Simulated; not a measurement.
**Angle-resolved view of the (100) face of fcc Cu (4-atom slab)**

Aim: the bands that angle-resolved photoemission would see on the (100) face of fcc Cu (4-atom slab), and the vacuum level.

From the literature, measured:
- Work function, clean Cu(100) surface: 4.65 eV (UPS (He I) secondary electron cut-off, normal emission; single crystal cleaned by Ar+ bombardment and annealing in UHV). “Self-assembly of the chiral donor-acceptor molecule DCzDCN on Cu(100)”, 2023, arxiv:2310.19534.
- Work function, bare Cu(100) surface: 4.73 eV (clean single crystal surface, literature value; cited literature value, quoted in passing; measurement method and temperature not given). Quoted in “Contrasting Mechanisms for Photodissociation of Methyl Halides Adsorbed on Thin Films of C6H6 and C6F6”, 2021, arxiv:2101.10381.

Calculated with an electronic-structure code; DFT, PBEsol, plane-wave PAW, scalar-relativistic; PAW set soft_1.

**1. Set-up**

The cell holds 4 atoms: 4 Cu. Its edges and angles: a = 2.556 Å, b = 2.556 Å, c = 19.422 Å, α = 90.0°, β = 90.0°, γ = 90.0°. It derives from Cu. How the cell was made: stoichiometric; both faces alike; layers: 4. Regions: L1, 1 atom (1 Cu); L2, 1 atom (1 Cu); L3, 1 atom (1 Cu); rest, 1 atom (1 Cu). Vacuum lies along c.

**2. Relaxation**

Levels and vacuum steps follow bond lengths, so the atoms are relaxed first. 2 atoms are held to stand for the bulk.

Input file input.yaml:

```yaml
crystal:
  lattice:
    - [2.556191014, 0.0, 0.0]
    - [0.0, 2.556191014, 0.0]
    - [0.0, 0.0, 19.4225]
  atoms:
    - { symbol: Cu, position: [0.0, 0.0, 0.639593255] }
    - { symbol: Cu, position: [0.5, 0.5, 0.546531085] }
    - { symbol: Cu, position: [0.0, 0.0, 0.453468915] }
    - { symbol: Cu, position: [0.5, 0.5, 0.360406745] }
kpoints:
  mp_grid: { grid: [12, 12, 1] }
scf:
  occupations: { method: fermi_dirac, width: 0.05 }
  n_extra_bands: 8
hamiltonian:
  xc: pbesol
  pseudopotentials: { kind: paw, paw: { folder: soft_1 }, xc_functional: pbe }
output:
  forces: true
  write_potential: true
  volumetric_format: []
relax:
  f_tol: 0.03
  max_steps: 45
  constraints: [{ sites: [1, 2] }]
```

Launch:

```sh
> dft run input.yaml --threads 4 --pin off --max-ram 11264MiB --backend cpu --events-out ev --progress --plain --runs-dir out
```

Numbers of over 12 decimals in the logs are rounded to 6 here.

What it wrote:

```text
scf.n_extra_bands = 8 over 38 filled bands (N_el = 76.0): the run solves 46 bands
Engine: dft, aarch64-unknown-linux-gnu
Pseudopotentials: kind: paw
Pseudopotential: Cu, paw, valence charge 19, recommended cutoff 420 eV (normal), soft_1/Cu.paw
Functional definition: PBEsol
  exchange = pbesol_x
  correlation = pbesol_c
Crystal: 4 atoms, lattice volume = 126.909 Å³
Basis set: ecut = 420 eV, 2493 PW (Γ), exchange–correlation on 36×36×270 points (8 copies of the dense FFT grid, shifted against one another)
Bands: 46, of which v1, the nominal top of the filled ones, is band 38 counted from 1 (37 counted from 0)
Symmetry: 16 space group operations
Space group: P4/nmm (ITA 129), of the structure as read, at distance tolerance 5.0e-5 Å
k-points: 28 of 144
Non-local potential: Cu, projectors of the file, l = 0: 3, l = 1: 2, l = 2: 3, l = 3: 1
PAW form: soft (Blöchl's): semilocal exchange-correlation on the pseudo side does not see the compensation charge
PAW frozen core: Cu, regenerated for the run's functional, and the local potential with it (the file was generated under x = pbe(κ = 0.804, μ = 0.219515), c = pbe(β = 0.066725))
PAW one-centre angular grid: Cu, 590 points (default); XC on 64 Gauss nodes
Initial density: superposition of atomic densities (neutral atoms: chi_scale 0, normalization atom)
Initial wavefunctions: pseudopotential atomic-orbital guess
Functional: x = pbesol(κ = 0.804, μ = 0.123457), c = pbesol(β = 0.046)
SCF iter   1: F=—  HF=-26357.281076 eV  |F-HF|=—  |Δ(HF+E_count)|=         —  Δρ=1.65e-1  dr2=2.09e1  ethr=3.10e-3  ⟨swp⟩=8.5  Hψ=5603  notcnv=0  defer=15
preconditioner: auto → LDOS  [insulator: Δε(μ)=0.149 eV  Ē_g=7.458 eV  σ=0.050 eV  W_gap=0.56  n_scr=26 (ndim 8)  ℏωp=21.9 eV  f_vac=0.570  D(μ)=1.94/eV (n_scr^D=10)  ε∞_Penn≈9.6  β→1.0]
SCF iter   2: F=—  HF=-26379.247751 eV  |F-HF|=—  |Δ(HF+E_count)|=    2.20e1  Δρ=3.25e-1  dr2=7.56e1  ethr=3.10e-3  ⟨swp⟩=4.0  Hψ=4228  notcnv=0  defer=62  recentre
SCF iter   3: F=—  HF=-26353.748613 eV  |F-HF|=—  |Δ(HF+E_count)|=    2.55e1  Δρ=3.72e-2  dr2=1.14e0  ethr=3.10e-3  ⟨swp⟩=4.0  Hψ=3581  notcnv=0  defer=73
SCF iter   4: F=—  HF=-26353.591657 eV  |F-HF|=—  |Δ(HF+E_count)|=   1.57e-1  Δρ=1.98e-2  dr2=2.88e-1  ethr=1.50e-3  ⟨swp⟩=2.0  Hψ=2246  notcnv=0  defer=73
SCF iter   5: F=—  HF=-26353.541269 eV  |F-HF|=—  |Δ(HF+E_count)|=   5.04e-2  Δρ=3.63e-3  dr2=7.73e-3  ethr=3.79e-4  ⟨swp⟩=2.0  Hψ=2116  notcnv=0  defer=73
SCF iter   6: F=—  HF=-26353.544689 eV  |F-HF|=—  |Δ(HF+E_count)|=   3.42e-3  Δρ=8.81e-4  dr2=9.67e-4  ethr=1.02e-5  ⟨swp⟩=2.1  Hψ=2050  notcnv=0  defer=73
SCF iter   7: F=—  HF=-26353.545293 eV  |F-HF|=—  |Δ(HF+E_count)|=   6.05e-4  Δρ=1.88e-4  dr2=2.51e-5  ethr=1.27e-6  ⟨swp⟩=2.3  Hψ=1903  notcnv=0  defer=73
SCF iter   8: F=-26353.545302 eV  HF=-26353.545305 eV  |F-HF|=2.66e-6  |Δ(HF+E_count)|=   1.20e-5  Δρ=5.78e-5  dr2=4.22e-6  ethr=2.96e-8  ⟨swp⟩=12.0  Hψ=11956  notcnv=0
SCF 1 converged in 8 iterations: F = -26353.545302 eV  dr2 = 4.22e-6
  greatest PAW one-centre occupation: 1.000 electrons in one spin orbital (limit 2), on the Cu atom at site 3 (counted from 0), in its partial waves of l = 0
relax step   1: F+E_penalty+E_count = -26353.54530246 eV  Δ(F+E_penalty+E_count) = +0.000e0 eV  max|allowed force component| = 4.598e-1 eV/Å  Δτ_max = 0.0000 Å  (8 SCF iters, dr2 threshold 2.25e-5 eV, accepted)
Initial density: handed on by an earlier stage of this run
Initial wavefunctions: those handed on with the density
iter 1 solved again at ethr=2.41e-5 eV; its pass at ethr=3.10e-3 eV (dr2=1.83e-2 eV) is discarded
SCF iter   1: F=—  HF=-26353.585348 eV  |F-HF|=—  |Δ(HF+E_count)|=         —  Δρ=5.51e-3  dr2=1.88e-2  ethr=2.41e-5  ⟨swp⟩=2.1  Hψ=4608  notcnv=0  defer=73
preconditioner: auto → LDOS  [insulator: Δε(μ)=0.199 eV  Ē_g=8.287 eV  σ=0.050 eV  W_gap=0.64  n_scr=26 (ndim 8)  ℏωp=21.9 eV  f_vac=0.575  D(μ)=1.07/eV (n_scr^D=6)  ε∞_Penn≈8.0  β→1.0]
SCF iter   2: F=—  HF=-26353.593298 eV  |F-HF|=—  |Δ(HF+E_count)|=   7.95e-3  Δρ=9.52e-3  dr2=6.86e-2  ethr=2.41e-5  ⟨swp⟩=2.2  Hψ=2389  notcnv=0  defer=73  recentre
SCF iter   3: F=—  HF=-26353.582058 eV  |F-HF|=—  |Δ(HF+E_count)|=   1.12e-2  Δρ=3.71e-3  dr2=1.02e-2  ethr=2.41e-5  ⟨swp⟩=2.1  Hψ=2415  notcnv=0  defer=73
SCF iter   4: F=—  HF=-26353.580146 eV  |F-HF|=—  |Δ(HF+E_count)|=   1.91e-3  Δρ=2.98e-4  dr2=6.70e-5  ethr=1.34e-5  ⟨swp⟩=2.0  Hψ=1909  notcnv=0  defer=73
SCF iter   5: F=—  HF=-26353.580179 eV  |F-HF|=—  |Δ(HF+E_count)|=   3.34e-5  Δρ=1.99e-4  dr2=3.13e-5  ethr=1.74e-8  ⟨swp⟩=12.8  Hψ=12341  notcnv=0
SCF iter   6: F=—  HF=-26353.580183 eV  |F-HF|=—  |Δ(HF+E_count)|=   4.09e-6  Δρ=1.14e-4  dr2=9.22e-6  ethr=1.74e-8  ⟨swp⟩=10.0  Hψ=10617  notcnv=0
SCF iter   7: F=-26353.580186 eV  HF=-26353.580186 eV  |F-HF|=3.00e-7  |Δ(HF+E_count)|=   2.95e-6  Δρ=2.93e-5  dr2=7.35e-7  ethr=1.21e-8  ⟨swp⟩=11.0  Hψ=11006  notcnv=0
SCF 2 converged in 7 iterations: F = -26353.580186 eV  dr2 = 7.35e-7
relax step   2: F+E_penalty+E_count = -26353.58018576 eV  Δ(F+E_penalty+E_count) = -3.488e-2 eV  max|allowed force component| = 2.988e-1 eV/Å  Δτ_max = 0.0457 Å  (7 SCF iters, dr2 threshold 1.32e-5 eV, accepted)
SCF iter   1: F=—  HF=-26353.620103 eV  |F-HF|=—  |Δ(HF+E_count)|=         —  Δρ=9.93e-3  dr2=6.39e-2  ethr=7.37e-4  ⟨swp⟩=4.6  Hψ=3265  notcnv=0  defer=63
preconditioner: auto → LDOS  [insulator: Δε(μ)=0.186 eV  Ē_g=8.383 eV  σ=0.050 eV  W_gap=0.50  n_scr=26 (ndim 8)  ℏωp=21.9 eV  f_vac=0.582  D(μ)=1.03/eV (n_scr^D=6)  ε∞_Penn≈7.8  β→1.0]
SCF iter   2: F=—  HF=-26353.649423 eV  |F-HF|=—  |Δ(HF+E_count)|=   2.93e-2  Δρ=1.85e-2  dr2=2.61e-1  ethr=8.41e-5  ⟨swp⟩=2.8  Hψ=2838  notcnv=0  defer=74  recentre
SCF iter   3: F=—  HF=-26353.609023 eV  |F-HF|=—  |Δ(HF+E_count)|=   4.04e-2  Δρ=7.13e-3  dr2=3.78e-2  ethr=8.41e-5  ⟨swp⟩=2.2  Hψ=2393  notcnv=0  defer=74
SCF iter   4: F=—  HF=-26353.602584 eV  |F-HF|=—  |Δ(HF+E_count)|=   6.44e-3  Δρ=1.42e-3  dr2=1.47e-3  ethr=4.97e-5  ⟨swp⟩=2.0  Hψ=2176  notcnv=0  defer=74
SCF iter   5: F=—  HF=-26353.602363 eV  |F-HF|=—  |Δ(HF+E_count)|=   2.21e-4  Δρ=5.32e-4  dr2=2.27e-4  ethr=1.94e-6  ⟨swp⟩=3.1  Hψ=2541  notcnv=0  defer=74
SCF iter   6: F=—  HF=-26353.602372 eV  |F-HF|=—  |Δ(HF+E_count)|=   9.11e-6  Δρ=9.43e-5  dr2=9.96e-6  ethr=2.99e-7  ⟨swp⟩=2.1  Hψ=1828  notcnv=0  defer=74
SCF iter   7: F=-26353.602392 eV  HF=-26353.602393 eV  |F-HF|=9.95e-7  |Δ(HF+E_count)|=   2.13e-5  Δρ=5.07e-5  dr2=2.83e-6  ethr=7.34e-9  ⟨swp⟩=11.6  Hψ=11651  notcnv=0
SCF 3 converged in 7 iterations: F = -26353.602392 eV  dr2 = 2.83e-6
relax step   3: F+E_penalty+E_count = -26353.60239230 eV  Δ(F+E_penalty+E_count) = -2.221e-2 eV  max|allowed force component| = 3.093e-2 eV/Å  Δτ_max = 0.0790 Å  (7 SCF iters, dr2 threshold 5.58e-6 eV, accepted)
SCF iter   1: F=—  HF=-26353.602724 eV  |F-HF|=—  |Δ(HF+E_count)|=         —  Δρ=7.73e-4  dr2=3.61e-4  ethr=5.93e-6  ⟨swp⟩=3.1  Hψ=2710  notcnv=0  defer=74
preconditioner: auto → LDOS  [metal: Δε(μ)=0.188 eV  Ē_g=8.397 eV  σ=0.050 eV  W_gap=0.50  n_scr=26 (ndim 8)  ℏωp=21.9 eV  f_vac=0.583  D(μ)=1.02/eV (n_scr^D=6)  β→1.0]
SCF iter   2: F=—  HF=-26353.602891 eV  |F-HF|=—  |Δ(HF+E_count)|=   1.68e-4  Δρ=1.49e-3  dr2=1.68e-3  ethr=4.75e-7  ⟨swp⟩=2.8  Hψ=2751  notcnv=0  defer=74
SCF iter   3: F=—  HF=-26353.602689 eV  |F-HF|=—  |Δ(HF+E_count)|=   2.03e-4  Δρ=7.92e-4  dr2=4.72e-4  ethr=4.75e-7  ⟨swp⟩=2.8  Hψ=2370  notcnv=0  defer=74
SCF iter   4: F=—  HF=-26353.602606 eV  |F-HF|=—  |Δ(HF+E_count)|=   8.26e-5  Δρ=1.91e-4  dr2=2.67e-5  ethr=4.75e-7  ⟨swp⟩=2.0  Hψ=1672  notcnv=0  defer=74
SCF iter   5: F=—  HF=-26353.602592 eV  |F-HF|=—  |Δ(HF+E_count)|=   1.37e-5  Δρ=4.44e-5  dr2=1.30e-6  ethr=3.52e-8  ⟨swp⟩=2.0  Hψ=1822  notcnv=0  defer=74
SCF iter   6: F=-26353.602592 eV  HF=-26353.602592 eV  |F-HF|=1.16e-7  |Δ(HF+E_count)|=   2.45e-7  Δρ=5.99e-6  dr2=2.87e-8  ethr=1.32e-10  ⟨swp⟩=8.7  Hψ=10047  notcnv=0
SCF 4 converged in 6 iterations: F = -26353.602592 eV  dr2 = 2.87e-8
relax step   4: F+E_penalty+E_count = -26353.60259225 eV  Δ(F+E_penalty+E_count) = -2.000e-4 eV  max|allowed force component| = 4.745e-4 eV/Å  Δτ_max = 0.0066 Å  (6 SCF iters, accepted)
NSCF: frozen V_eff on 28 k-points
the band table was solved once a step of the walk had ended and its energy, with any forces and stress, was formed, with the checks that follow a solve (6610 applications of the Hamiltonian). They found nothing against the state; the energy, forces and stress were not computed again (output.eigenvalues in the input reference)
WARN: The output density's exchange-correlation potential varies sharply where the density is thin. Do not read a vacuum level from v_tot or v_xc, or from such a field of the output density. On a cell that repeats whose density bears no net charge and no dipole along the vacuum's axis use v_es (v_loc + v_h of the components); under efield.dipole_correction with no amplitude use v_es + v_field, which holds any externa [...]
SCF converged after 6 iterations
Free energy (F): -26353.602592 eV
Harris-Foulkes:  -26353.602592 eV  (|F-HF|=1.16e-7)
Internal energy: -26353.593433 eV  (E = F + TS)
E sigma→0 (E₀):  -26353.598013 eV
Entropy (-TS):   -0.009159 eV (-2.290 meV/atom)
Fermi energy:    3.147917 eV
--- Per-component energies (eV) ---
  E_band       = -2452.259871
  E_kinetic    = 1048.011841
  E_local      = -127412.207583  (includes V_loc(G=0)·N_el)
  E_nonlocal   = 3573.184546
  E_hartree    = 61831.044165
  E_xc         = -272.223638
  E_vxc        = -352.718962  (∫ρ·V_xc dr)
  E_paw        = -7120.889926  (= ΣΔE_a)
  E_vpaw       = -2970.663852  (= ΣTr[D̂ρ^β])
  E_aug_tail   = 0.003864  (compensation charges beyond the density's cutoff)
  E_ewald      = 41998.658487
  E_core_change = 0.824811  (= ΣΔE_core)
  E_smearing   = -0.009159  (= −TS)
  E_closure    = -0.000000  (closes the sum)
  Σ components = -26353.602592   (vs F -26353.602592, Δ=0.00e0)
--- Forces (eV/Å), atoms counted from 1 ---
  atom   1  Cu    -0.00000000     0.00000000    -0.00047448
  atom   2  Cu     0.00000000    -0.00000000    -0.19830194
  atom   3  Cu     0.00000000    -0.00000000     0.19830194
  atom   4  Cu    -0.00000000     0.00000000     0.00047448
  max |Σ_I F_I| component: 1.97e-17 eV/Å
--- Band table (eV; the first three rows and the last of 28) ---
  k-point 0: bands = [... 34 lower, 1.4496, 1.6739, 1.7180, 1.7376, 1.7376, 2.8674, 4.5772, 7.6506, ... 4 higher]
  k-point 1: bands = [... 34 lower, 1.5226, 1.5986, 1.6090, 1.6787, 1.7685, 3.1430, 4.8990, 7.8175, ... 4 higher]
  k-point 2: bands = [... 34 lower, 1.5308, 1.5400, 1.6476, 1.7077, 1.7724, 3.7755, 5.6960, 8.3168, ... 4 higher]
  k-point 27: bands = [... 34 lower, 2.0405, 2.0405, 5.4304, 5.4304, 7.7233, 7.7233, 10.5201, 10.5201, ... 4 higher]
--- Relaxed structure (4 steps of the walk, 4 accepted, 0 SCFs on fresh bases) ---
  F+E_penalty+E_count = -26353.60259225 eV   max|allowed force component| = 4.745e-4 eV/Å
  atoms:
    - { symbol: Cu, position: [0, 0, 0.633513] }
    - { symbol: Cu, position: [0.5, 0.5, 0.546531085] }
    - { symbol: Cu, position: [0.0, 0.0, 0.453468915] }
    - { symbol: Cu, position: [0.5, 0.5, 0.366487] }
```

Elapsed: 14 s, on 4 threads of Arm Neoverse V2, shared host; peak memory 0.51 GiB.

Step by step:

| step | energy less that of the first step (eV) | largest force component (eV/Å) |
| --- | --- | --- |
| 1 | 0.0000 | 0.4598 |
| 2 | -0.0349 | 0.2988 |
| 3 | -0.0571 | 0.0309 |
| 4 | -0.0573 | 0.0005 |

Forces are held to the 16 operations that the run works with; a distortion that breaks them can't arise in this run.

The atoms that moved most (Å):

| atom | dx | dy | dz | length |
| --- | --- | --- | --- | --- |
| Cu1 | 0.000 | 0.000 | -0.118 | 0.118 |
| Cu4 | 0.000 | 0.000 | 0.118 | 0.118 |

Final coordinates:

```cif
data_structure
_symmetry_space_group_name_H-M 'P 1'
_symmetry_Int_Tables_number 1
_cell_length_a 2.5562
_cell_length_b 2.5562
_cell_length_c 19.4225
_cell_angle_alpha 90.000
_cell_angle_beta 90.000
_cell_angle_gamma 90.000
_cell_volume 126.91
loop_
_atom_site_label
_atom_site_type_symbol
_atom_site_fract_x
_atom_site_fract_y
_atom_site_fract_z
_atom_site_occupancy
Cu1 Cu 0.00000 0.00000 0.63351 1
Cu2 Cu 0.50000 0.50000 0.54653 1
Cu3 Cu 0.00000 0.00000 0.45347 1
Cu4 Cu 0.50000 0.50000 0.36649 1
```

This step gave:

```yaml
free_energy: -26353.6026 eV
energy_at_zero_smearing: -26353.5980 eV
smearing_term_ts: 0.009159 eV
fermi_energy: 3.148 eV
symmetry_operations: 16
work_function_upper_face: 4.640 eV
work_function_lower_face: 4.640 eV
```

The relaxation ends 14 meV an atom lower, with a largest force component of 4.7e-4 eV/Å on the free atoms.

**3. Layer-resolved bands, DOS and potential**

This is the main run. States are solved along the surface zone's path and weighed by where they lie along the normal, since photoemission sees the top layers.

Input file input.yaml:

```yaml
crystal:
  lattice:
    - [2.556191014, 0.0, 0.0]
    - [0.0, 2.556191014, 0.0]
    - [0.0, 0.0, 19.4225]
  atoms:
    - { symbol: Cu, position: [0.0, 0.0, 0.633513201] }
    - { symbol: Cu, position: [0.5, 0.5, 0.546531085] }
    - { symbol: Cu, position: [0.0, 0.0, 0.453468915] }
    - { symbol: Cu, position: [0.5, 0.5, 0.366486799] }
kpoints:
  mp_grid: { grid: [14, 14, 1] }
scf:
  occupations: { method: fermi_dirac, width: 0.05 }
  n_extra_bands: 8
hamiltonian:
  xc: pbesol
  pseudopotentials: { kind: paw, paw: { folder: soft_1 }, xc_functional: pbe }
output:
  forces: true
  write_potential: true
  volumetric_format: []
  dos:
    projected: true
    de: 0.05
    e_range: [-30, 12]
    method: { smearing: { sigma: 0.15, scheme: gaussian } }
  eigenstates:
    kpoints:
      - [0.5, 0.5, 0.0]
      - [0.475, 0.475, 0.0]
      - [0.45, 0.45, 0.0]
      - [0.425, 0.425, 0.0]
      - [0.4, 0.4, 0.0]
      - [0.375, 0.375, 0.0]
      # [... 40 more points ...]
      - [0.5, 0.42857143, 0.0]
      - [0.5, 0.46428571, 0.0]
    e_range: [-8.0, 4.0]
    unfold:
      supercell_matrix: [[1, 0, 0], [0, 1, 0], [0, 0, 1]]
      layers: { axis: 3, edges: [0.16054, 0.435244, 0.564756, 0.568757, 0.83946] }
```

What it wrote:

```text
[...]
Crystal: 4 atoms, lattice volume = 126.909 Å³
Basis set: ecut = 420 eV, 2493 PW (Γ), exchange–correlation on 36×36×270 points (8 copies of the dense FFT grid, shifted against one another)
Bands: 46, of which v1, the nominal top of the filled ones, is band 38 counted from 1 (37 counted from 0)
Symmetry: 16 space group operations
[...]
k-points: 36 of 196
[...]
SCF iter   1: F=—  HF=-26357.399180 eV  |F-HF|=—  |Δ(HF+E_count)|=         —  Δρ=1.65e-1  dr2=2.06e1  ethr=3.10e-3  ⟨swp⟩=8.1  Hψ=7242  notcnv=0  defer=9
[...]
SCF iter  11: F=-26353.595785 eV  HF=-26353.595785 eV  |F-HF|=4.55e-9  |Δ(HF+E_count)|=   1.70e-7  Δρ=2.33e-6  dr2=3.50e-9  ethr=1.32e-10  ⟨swp⟩=17.7  Hψ=13300  notcnv=0
SCF 1 converged in 11 iterations: F = -26353.595785 eV  dr2 = 3.50e-9
[...]
NSCF: frozen V_eff on 48 k-points
[...]
SCF converged after 11 iterations
Free energy (F): -26353.595785 eV
[...]
Internal energy: -26353.580652 eV  (E = F + TS)
E sigma→0 (E₀):  -26353.588219 eV
Entropy (-TS):   -0.015133 eV (-3.783 meV/atom)
Fermi energy:    3.168319 eV
[...]
--- Forces (eV/Å), atoms counted from 1 ---
  atom   1  Cu     0.00000000     0.00000000     0.01701231
  atom   2  Cu     0.00000000     0.00000000    -0.18030364
  atom   3  Cu     0.00000000     0.00000000     0.18030364
  atom   4  Cu     0.00000000     0.00000000    -0.01701231
  max |Σ_I F_I| component: 0.00e0 eV/Å
--- Band table (eV; the first three rows and the last of 36) ---
  k-point 0: bands = [... 34 lower, 1.4320, 1.6584, 1.7016, 1.7201, 1.7201, 2.8596, 4.5661, 7.6536, ... 4 higher]
  k-point 1: bands = [... 34 lower, 1.4911, 1.6056, 1.6108, 1.6719, 1.7473, 3.0668, 4.8065, 7.7762, ... 4 higher]
  k-point 2: bands = [... 34 lower, 1.5323, 1.5441, 1.5977, 1.6207, 1.7593, 3.5622, 5.4235, 8.1433, ... 4 higher]
  k-point 35: bands = [... 34 lower, 2.0250, 2.0250, 5.4094, 5.4094, 7.7095, 7.7095, 10.4967, 10.4967, ... 4 higher]
```

Wall time 8 s (4 threads); peak memory 0.57 GiB; 31 s of CPU time.

Reading the cycles: dr2 is the Hartree energy of the density residual (eV), the measure of convergence; HF is the Harris–Foulkes estimate of the energy, which meets the free energy F at convergence.

This step gave:

```yaml
free_energy: -26353.5958 eV
energy_at_zero_smearing: -26353.5882 eV
smearing_term_ts: 0.01513 eV
fermi_energy: 3.168 eV
zero_of_energy: Fermi level
share_of_occupied_states_in_no_projected_shell: 0.0137 of the occupied states in the window
dos_at_the_fermi_level: 1.812 states/eV/cell
work_function_upper_face: 4.632 eV
work_function_lower_face: 4.632 eV
```

(Part 1 of 2 ends here.)

[Logs are printed without paths, hosts, clocks, repeated set-up lines and the standing remarks that a program may print on its own settings, such as how far it seeks lower states.]

[Hosts, paths, dates, database ids (printed as entryN), source tags and the programs' standing remarks are cut or masked in the printed files.]

[Maps of the electrostatic potential energy from the program leave out the sawtooth potential of an applied field or a dipole correction, so their vacuum need not be flat; work functions include it.]
